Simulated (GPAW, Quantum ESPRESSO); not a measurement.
# Near-edge structure at the O K edge of AlHO2 (delta-AlOOH, Pmn2_1), part 5 of 6

Aim: the O K edge of AlHO2 (delta-AlOOH, Pmn2_1) by two routes, a Lanczos recursion (XSpectra) and a sum over empty bands (GPAW), to see which features are robust.

Quantum ESPRESSO 7.5 and GPAW 26.7.0; core-hole supercells, plane-wave PAW LDA.

So far. Step 12 (The field without a hole (GPAW)): The mesh shows a gap of 5.91 eV, so the hole is first treated in a charged cell, without the excited electron. Step 13 (Spectrum without a core hole, O atom 3 (GPAW)): Main maxima below 24 eV (height): 8.4 eV (3.22) and 22.4 eV (0.62). 

## 15. Spectrum with FCH, O atom 3 (GPAW)

Level of this step: X-ray absorption from dipole matrix elements to empty bands, plane-wave PAW LDA (GPAW).

The holes are 5.1 Å apart. The excited electron is left out and a uniform background balances the charge. After the field has converged, empty bands are computed with the density fixed and the dipole matrix elements are summed.

The input, xas.py:

```python
import numpy as np
from ase import Atoms
from ase.parallel import parprint, paropen
from gpaw import GPAW, PW, FermiDirac, Mixer, MixerDif, setup_paths
from gpaw.test import gen
setup_paths.insert(0, '.')
gen('O', name='fch1s', xcname='LDA', corehole=(1, 0, 1), write_xml=True)
from gpaw.mpi import world
world.barrier()

atoms = Atoms('Al4O8H4',
    cell=[[-2.83203, 4.22417, 0],
     [-2.83203, -4.22417, 0],
     [2.83203, 0, 4.71247]],
    scaled_positions=[[0.13745, 0.86255, 0.5],
     [0.63745, 0.36255, 0.5],
     [0.36255, 0.63745, 0],
     [0.86255, 0.13745, 0],
     [0.6761, 0.6769, 0.853],
     [0.1761, 0.1769, 0.853],
     [0.1769, 0.1761, 0.353],
     [0.6769, 0.6761, 0.353],
     [0.07735, 0.57865, 0.156],
     [0.57735, 0.07865, 0.156],
     [0.57865, 0.07735, 0.656],
     [0.07865, 0.57735, 0.656],
     [0.3416, 0.1418, 0.9834],
     [0.8416, 0.6418, 0.9834],
     [0.6418, 0.8416, 0.4834],
     [0.1418, 0.3416, 0.4834]],
    pbc=True)
atoms.calc = calc = GPAW(legacy_gpaw=True, mode=PW(500), xc='LDA', setups={4: 'fch1s'},
    kpts={'size': (4, 4, 4), 'gamma': True}, occupations=FermiDirac(0.02),
    charge=0, mixer=Mixer(0.1, 5, 50), maxiter=150,
    convergence={'density': 0.0001}, txt='scf.txt')
energy = atoms.get_potential_energy() + calc.get_reference_energy()
ef = calc.get_fermi_level()
out = dict(energy=energy, fermi=ef, forces=atoms.get_forces().tolist())
parprint(f'all-electron energy {energy:.4f} eV, Fermi level {ef:.4f} eV')
ev = np.array([[calc.get_eigenvalues(k, s) for k in range(len(calc.get_ibz_k_points()))] for s in range(calc.get_number_of_spins())])
out['homo'], out['lumo'], out['counts'] = ev[ev < ef].max(), ev[ev > ef].min(), sorted(set((ev < ef).sum((0, 2)).tolist()))
out['filled'] = (ev[:, 0] < ef).sum(1).tolist()

from ase.units import Ha
from gpaw.xas import dipole_matrix_elements
nb = int(calc.get_number_of_electrons() / 2) + 70
top, nb = nb, nb + 8 + nb // 12
nscf = calc.fixed_density(kpts={'size': (5, 5, 5), 'gamma': True}, nbands=nb,
    convergence={'bands': top, 'eigenstates': 1e-5}, maxiter=60, txt='nscf.txt')
cell = atoms.cell.array
ops = [cell.T @ U.T @ np.linalg.inv(cell.T) for U in nscf.wfs.kd.symmetry.op_scc]
filled = [32]  # bands filled in the ground state, by spin
E = np.arange(-6, 34, 0.1)
fwhm = np.interp(E, [4, 25], [0.9, 3.5])
Y, X, zero, highest = 0, 0, 1e9, 1e9
for spin in range(nscf.get_number_of_spins()):
    wfs = nscf.wfs
    A = dipole_matrix_elements(wfs.setups[4])
    eps = np.zeros((wfs.kd.nibzkpts, nb))
    d = np.zeros((3, A.shape[1], wfs.kd.nibzkpts, nb), complex)
    for kpt in wfs.kpt_u:
        if kpt.s == spin and 4 in kpt.P_ani:
            eps[kpt.k] = kpt.eps_n * Ha
            d[:, :, kpt.k] = (kpt.weight * wfs.nspins / 2) ** 0.5 * np.inner(A, kpt.P_ani[4])
    world.sum(eps)
    world.sum(d)
    T = np.einsum('amkn,bmkn->abkn', d, d.conj()).real
    T = sum(np.einsum('ai,ijkn,bj->abkn', R, T, R) for R in ops) / len(ops)
    empty = np.ones_like(eps, bool) & (np.arange(nb) >= filled[spin])
    zero, highest = min(zero, eps[empty].min()), min(highest, eps[:, top - 1].min())
    lines = [(eps, T, empty)] if spin == 0 else lines + [(eps, T, empty)]
for eps, T, empty in lines:
    f = np.einsum('aakn->akn', T).reshape(3, -1)
    x = eps.ravel() - zero
    w = np.interp(x, E, fwhm) / 2.35482
    g = np.exp(-0.5 * ((E[:, None] - x) / w) ** 2) / (w * (2 * np.pi) ** 0.5)
    Y = Y + (f * empty.ravel()) @ g.T
    X = X + (f * ~empty.ravel()) @ g.T
out.update(E=E.round(2).tolist(), xas=Y.tolist(), xes=X.tolist(), zero=zero, valid=highest - zero, nk=len(eps), nb=nb)
for i in range(0, len(E), 10):
    parprint(f'{E[i]:7.2f}', *(f'{v:10.3e}' for v in Y[:, i]))
import json
with paropen('out.json', 'w') as f:
    json.dump(out, f)
```

Command:

```sh
OMP_NUM_THREADS=1 mpirun -n 4 gpaw python xas.py
```

Numbers of over 12 decimals in the logs are rounded to 6 here.

The program printed:

```text
Input parameters:
  convergence: {density: 0.0001}
  kpts: {gamma: True,
         size: (4, 4, 4)}
  maxiter: 150
  mixer: {backend: pulay,
          beta: 0.1,
          method: separate,
          nmaxold: 5,
          weight: 50}
  mode: {ecut: 500.0,
         name: pw}
  occupations: {fixmagmom: False,
                name: fermi-dirac,
                width: 0.02}
  setups: {4: fch1s}

Initialize ...

[... PAW data sets ...]

Reference energy: -42034.798884  # eV

Spin-paired calculation

[... convergence settings ...]
Symmetries present (total): 1
  [... symmetry matrices ...]

64 k-points: 4 x 4 x 4 Monkhorst-Pack grid + [1/8,1/8,1/8]
36 k-points in the irreducible part of the Brillouin zone
       k-points in crystal coordinates                weights
   0:     0.00000000    0.00000000    0.00000000          1/64
   1:     0.00000000    0.00000000    0.25000000          2/64
   2:     0.00000000    0.00000000    0.50000000          1/64
   3:     0.00000000    0.25000000   -0.25000000          2/64
   4:     0.00000000    0.25000000    0.00000000          2/64
   5:     0.00000000    0.25000000    0.25000000          2/64
   6:     0.00000000    0.25000000    0.50000000          2/64
   7:     0.00000000    0.50000000    0.00000000          1/64
   8:     0.00000000    0.50000000    0.25000000          2/64
   9:     0.00000000    0.50000000    0.50000000          1/64
          ...
  35:     0.50000000    0.50000000    0.50000000          1/64

Wave functions: Plane wave expansion
  Cutoff energy: 500.000 eV
  Number of coefficients (min, max): 2845, 2893
  Pulay-stress correction: 0.000000 eV/Ang^3 (de/decut=0.000000)
  Using FFTW library
  Wavefunction extrapolation:
    Improved wavefunction reuse through dual PAW basis

Occupation numbers: Fermi-Dirac:
  width: 0.0200  # eV

Eigensolver
   Davidson(niter=2)

Densities:
  Coarse grid: 27*27*30 grid
  Fine grid: 54*54*60 grid
  Total Charge: 1.000000

Density mixing:
  Method: separate
  Backend: pulay
  Linear mixing parameter: 0.1
  old densities: 5
  Width of damping distribution: 1.1
  Damping of long wavelength oscillations: 50

[... Hamiltonian set-up ...]
Number of atoms: 16
Number of atomic orbitals: 52
Number of bands in calculation: 43
Number of valence electrons: 64
Bands to converge: occupied

... initialized

Initializing position-dependent things.

Density initialized from atomic densities
Creating initial wave functions:
  43 bands from LCAO basis set

             H      H
            O    O O

             Al
        HO    OHO
          All

        Al O

Atomic positions and initial magnetic moments

Positions:
   0 Al    -1.416015   -3.062946    2.356235    ( 0.0000,  0.0000,  0.0000)
   1 Al    -1.416015    1.161224    2.356235    ( 0.0000,  0.0000,  0.0000)
   2 Al    -2.832030   -1.161224    0.000000    ( 0.0000,  0.0000,  0.0000)
   3 Al    -2.832030    3.062946    0.000000    ( 0.0000,  0.0000,  0.0000)
   4 O     -1.416015   -0.003379    4.019737    ( 0.0000,  0.0000,  0.0000)
   5 O      1.416015   -0.003379    4.019737    ( 0.0000,  0.0000,  0.0000)
   6 O     -0.000000    0.003379    1.663502    ( 0.0000,  0.0000,  0.0000)
[...]
13 H     -1.416015    0.843989    4.634243    ( 0.0000,  0.0000,  0.0000)
  14 H     -2.832030   -0.843989    2.278008    ( 0.0000,  0.0000,  0.0000)
  15 H     -0.000000   -0.843989    2.278008    ( 0.0000,  0.0000,  0.0000)

Unit cell:
           periodic     x           y           z      points  spacing
  1. axis:    yes   -2.832030    4.224170    0.000000    27     0.1559
  2. axis:    yes   -2.832030   -4.224170    0.000000    27     0.1559
  3. axis:    yes    2.832030    0.000000    4.712470    30     0.1571

  Lengths:   5.085667   5.085667   5.497978
  Angles:  106.669065 106.669065 112.321459

Effective grid spacing dv^(1/3) = 0.1728

iter:   1  -145.861061
iter:   2  -141.815036   -1.41  -0.80
iter:   3  -136.530420   -1.02  -0.90
iter:   4  -136.459051   -2.00  -1.23
iter:   5  -136.376471   -2.15  -1.45
iter:   6  -136.365496   -2.84  -2.21
iter:   7  -136.347663c  -3.60  -2.23
iter:   8  -136.347997c  -3.79  -2.61
iter:   9  -136.345671c  -4.17  -2.78
iter:  10  -136.345616c  -6.20  -3.28
iter:  11  -136.345582c  -5.97  -3.43
iter:  12  -136.345602c  -5.72  -3.59
iter:  13  -136.345581c  -5.79  -3.55
iter:  14  -136.345573c  -6.50  -3.79
iter:  15  -136.345570c  -6.95  -4.09c
iter:  16  -136.345570c  -7.94c -4.33c

Converged after 16 iterations.

Dipole moment: (14.448617, -0.033054, 2.606752) |e|*Ang

Energy contributions relative to reference atoms: (reference = -42034.798884)

Kinetic:        +79.653605
Potential:      -94.558730
External:        +0.000000
XC:            -121.633673
Entropy (-ST):   -0.000000
Local:           +0.193229
SIC:             +0.000000
--------------------------
Free energy:   -136.345570
Extrapolated:  -136.345570

Showing only first 2 kpts
 Kpt  Band  Eigenvalues  Occupancy
  0    30      4.86968    2.00000
  0    31      5.27581    2.00000
  0    32     10.46529    0.00000
  0    33     13.84787    0.00000

  1    30      4.74693    2.00000
  1    31      4.78945    2.00000
  1    32     11.30444    0.00000
[...]
Fermi level: 6.19088

Gap: 5.189 eV
Transition (v -> c):
  (s=0, k=0, n=31, [0.00, 0.00, 0.00]) -> (s=0, k=0, n=32, [0.00, 0.00, 0.00])
No difference between direct/indirect transitions

Forces in eV/Ang:
  0 Al   -0.00000   -0.29007    0.09023
  1 Al    0.00000    1.59514   -2.54576
  2 Al    1.96492   -1.55797    0.92749
  3 Al   -1.96492   -1.55797    0.92750
  4 O     0.00047   -0.64534   -0.83370
  5 O    -0.00018   -0.06734    0.00212
  6 O    -0.17325    0.07575   -0.07582
[...]
13 H    -0.00001    3.66836    2.44696
 14 H    -0.27191   -0.33093   -0.06125
 15 H     0.27190   -0.33093   -0.06124
Scalar-relativistic atomic LDA calculation for O (Oxygen, Z=8)
Core hole in 1s state (1s occupation: 1.0)
300 radial gridpoints.
|------------------------------------------------|
|------------------------------------------------|
[... the atom generator's iteration count ...]

Energy contributions:
-------------------------
Kinetic:      +54.046737
XC:            -5.876031
Potential:   -102.458324
-------------------------
Total:        -54.287618

state      eigenvalue         ekin         rmax
-----------------------------------------------
1s^1.0 :   -21.731873    30.611423        0.127
2s^2.0 :    -1.594915     4.066245        0.801
2p^4.0 :    -1.067100     3.825706        0.682
-----------------------------------------------
(units: Bohr and Hartree)

Generating PAW setup
Kinetic energy of the core from tauc = 30.636371
Cutoffs:
rc(s)=1.300
rc(p)=1.130
rc(d)=1.170
rc(vbar)=1.300
rc(comp)=1.260
rc(nct)=1.300

Kinetic energy of the core states: 30.611423
Charge: 1.0
Core electrons: 1.0
Valence electrons: 6.0
Pseudo-core charge: 0.000198
Shape function alpha=6.299
Pseudo-electron charge 5.280306
state    eigenvalue         norm
--------------------------------
2s(2) :    -1.594915     1.065643
*s    :    -0.594915
2p(4) :    -1.067100     0.787205
*p    :    -0.067100
*d    :     0.000000
--------------------------------

Diagonalizing with gridspacing h=0.050

state   all-electron     PAW
-------------------------------
2s:      -1.594915    -1.596334
2p:      -1.067100    -1.073375
*d:                   -0.060686
*f:                   -0.013559
-------------------------------
all-electron energy -42171.1445 eV, Fermi level 6.1909 eV
[...]
31.00  6.108e-05  4.394e-05  5.015e-05
  32.00  6.033e-05  5.036e-05  5.382e-05
  33.00  5.411e-05  5.721e-05  5.645e-05
```

The O K spectrum, O atom 3, full core hole (charged cell) (energy from the lowest empty level; intensity scaled to a mean of 1 over the first 20 eV; polarised curves are means over the symmetry-equivalent atoms):

```csv
E (eV),isotropic,ε ∥ x,ε ∥ y,ε ∥ z
-2.0,0.00,0.00,0.00,0.00
-1.5,0.00,0.00,0.00,0.00
-1.0,0.00,0.00,0.00,0.00
-0.5,0.00,0.00,0.00,0.00
0.0,0.01,0.01,0.01,0.01
0.5,0.04,0.04,0.04,0.05
1.0,0.10,0.10,0.08,0.12
1.5,0.24,0.25,0.17,0.30
2.0,0.38,0.35,0.30,0.49
2.5,0.73,0.62,0.57,0.99
3.0,1.87,1.80,1.58,2.24
3.5,3.32,3.32,3.30,3.35
4.0,4.19,3.75,5.22,3.61
4.5,3.27,2.67,4.54,2.58
5.0,2.00,1.65,2.34,2.02
5.5,1.74,1.39,1.70,2.13
6.0,1.93,1.34,2.13,2.33
6.5,2.33,1.57,2.85,2.57
7.0,2.67,2.12,3.17,2.71
7.5,2.48,2.21,2.91,2.33
8.0,1.84,1.58,2.37,1.56
8.5,1.28,0.99,1.80,1.04
9.0,0.93,0.74,1.27,0.77
9.5,0.69,0.64,0.86,0.58
10.0,0.55,0.55,0.62,0.48
10.5,0.46,0.46,0.47,0.47
11.0,0.38,0.37,0.34,0.44
11.5,0.30,0.30,0.22,0.38
12.0,0.23,0.27,0.14,0.30
12.5,0.21,0.30,0.09,0.23
13.0,0.23,0.39,0.09,0.21
13.5,0.28,0.50,0.10,0.23
14.0,0.32,0.56,0.13,0.27
14.5,0.34,0.55,0.17,0.31
15.0,0.36,0.49,0.22,0.35
15.5,0.37,0.43,0.29,0.39
16.0,0.38,0.38,0.36,0.41
16.5,0.40,0.36,0.42,0.42
17.0,0.42,0.35,0.47,0.43
17.5,0.43,0.36,0.50,0.44
18.0,0.45,0.38,0.52,0.45
18.5,0.47,0.41,0.53,0.45
19.0,0.48,0.45,0.53,0.46
19.5,0.50,0.50,0.53,0.47
20.0,0.51,0.54,0.52,0.48
20.5,0.53,0.57,0.52,0.51
21.0,0.56,0.61,0.53,0.53
21.5,0.58,0.64,0.55,0.55
22.0,0.59,0.67,0.56,0.56
22.5,0.60,0.68,0.56,0.56
23.0,0.59,0.69,0.55,0.54
23.5,0.57,0.67,0.53,0.51
24.0,0.54,0.65,0.49,0.49
24.5,0.51,0.62,0.45,0.46
25.0,0.49,0.60,0.41,0.45
25.5,0.48,0.59,0.39,0.45
26.0,0.48,0.59,0.38,0.46
26.5,0.48,0.60,0.38,0.47
27.0,0.50,0.61,0.39,0.49
27.5,0.51,0.62,0.40,0.51
28.0,0.52,0.63,0.41,0.52
```

Main maxima below 24 eV (height): 4.0 eV (4.19), 7.1 eV (2.69) and 22.5 eV (0.60). 

The hole costs E(hole) − E(ground) = 527.79 eV, and the lowest empty level of the hole cell on the spectrum's mesh lies at 10.47 eV, which puts the zero at 538.25 eV. With the free-atom term of -8.83 eV for this edge, the photon energy is 529.42 eV.

(Continued in part 6 of 6.)

[Banner, clock and machine lines of the logs are left out without a mark of their own.]

[Logs are printed without paths, hosts, clocks, repeated set-up lines and the standing remarks that a program may print on its own settings, such as how far it seeks lower states.]

[Hosts, paths, dates, database ids (printed as entryN), source tags and the programs' standing remarks are cut or masked in the printed files.]

[Lists of maxima count a maximum above −3 eV only where it reaches 4 % of the highest in the window and stands out from its surroundings by 2 % of it (1.5 % where it reaches 55 %); shoulders and weaker maxima are passed over, and of the rest the first, up to two pre-edge ones and the few strongest are named.]
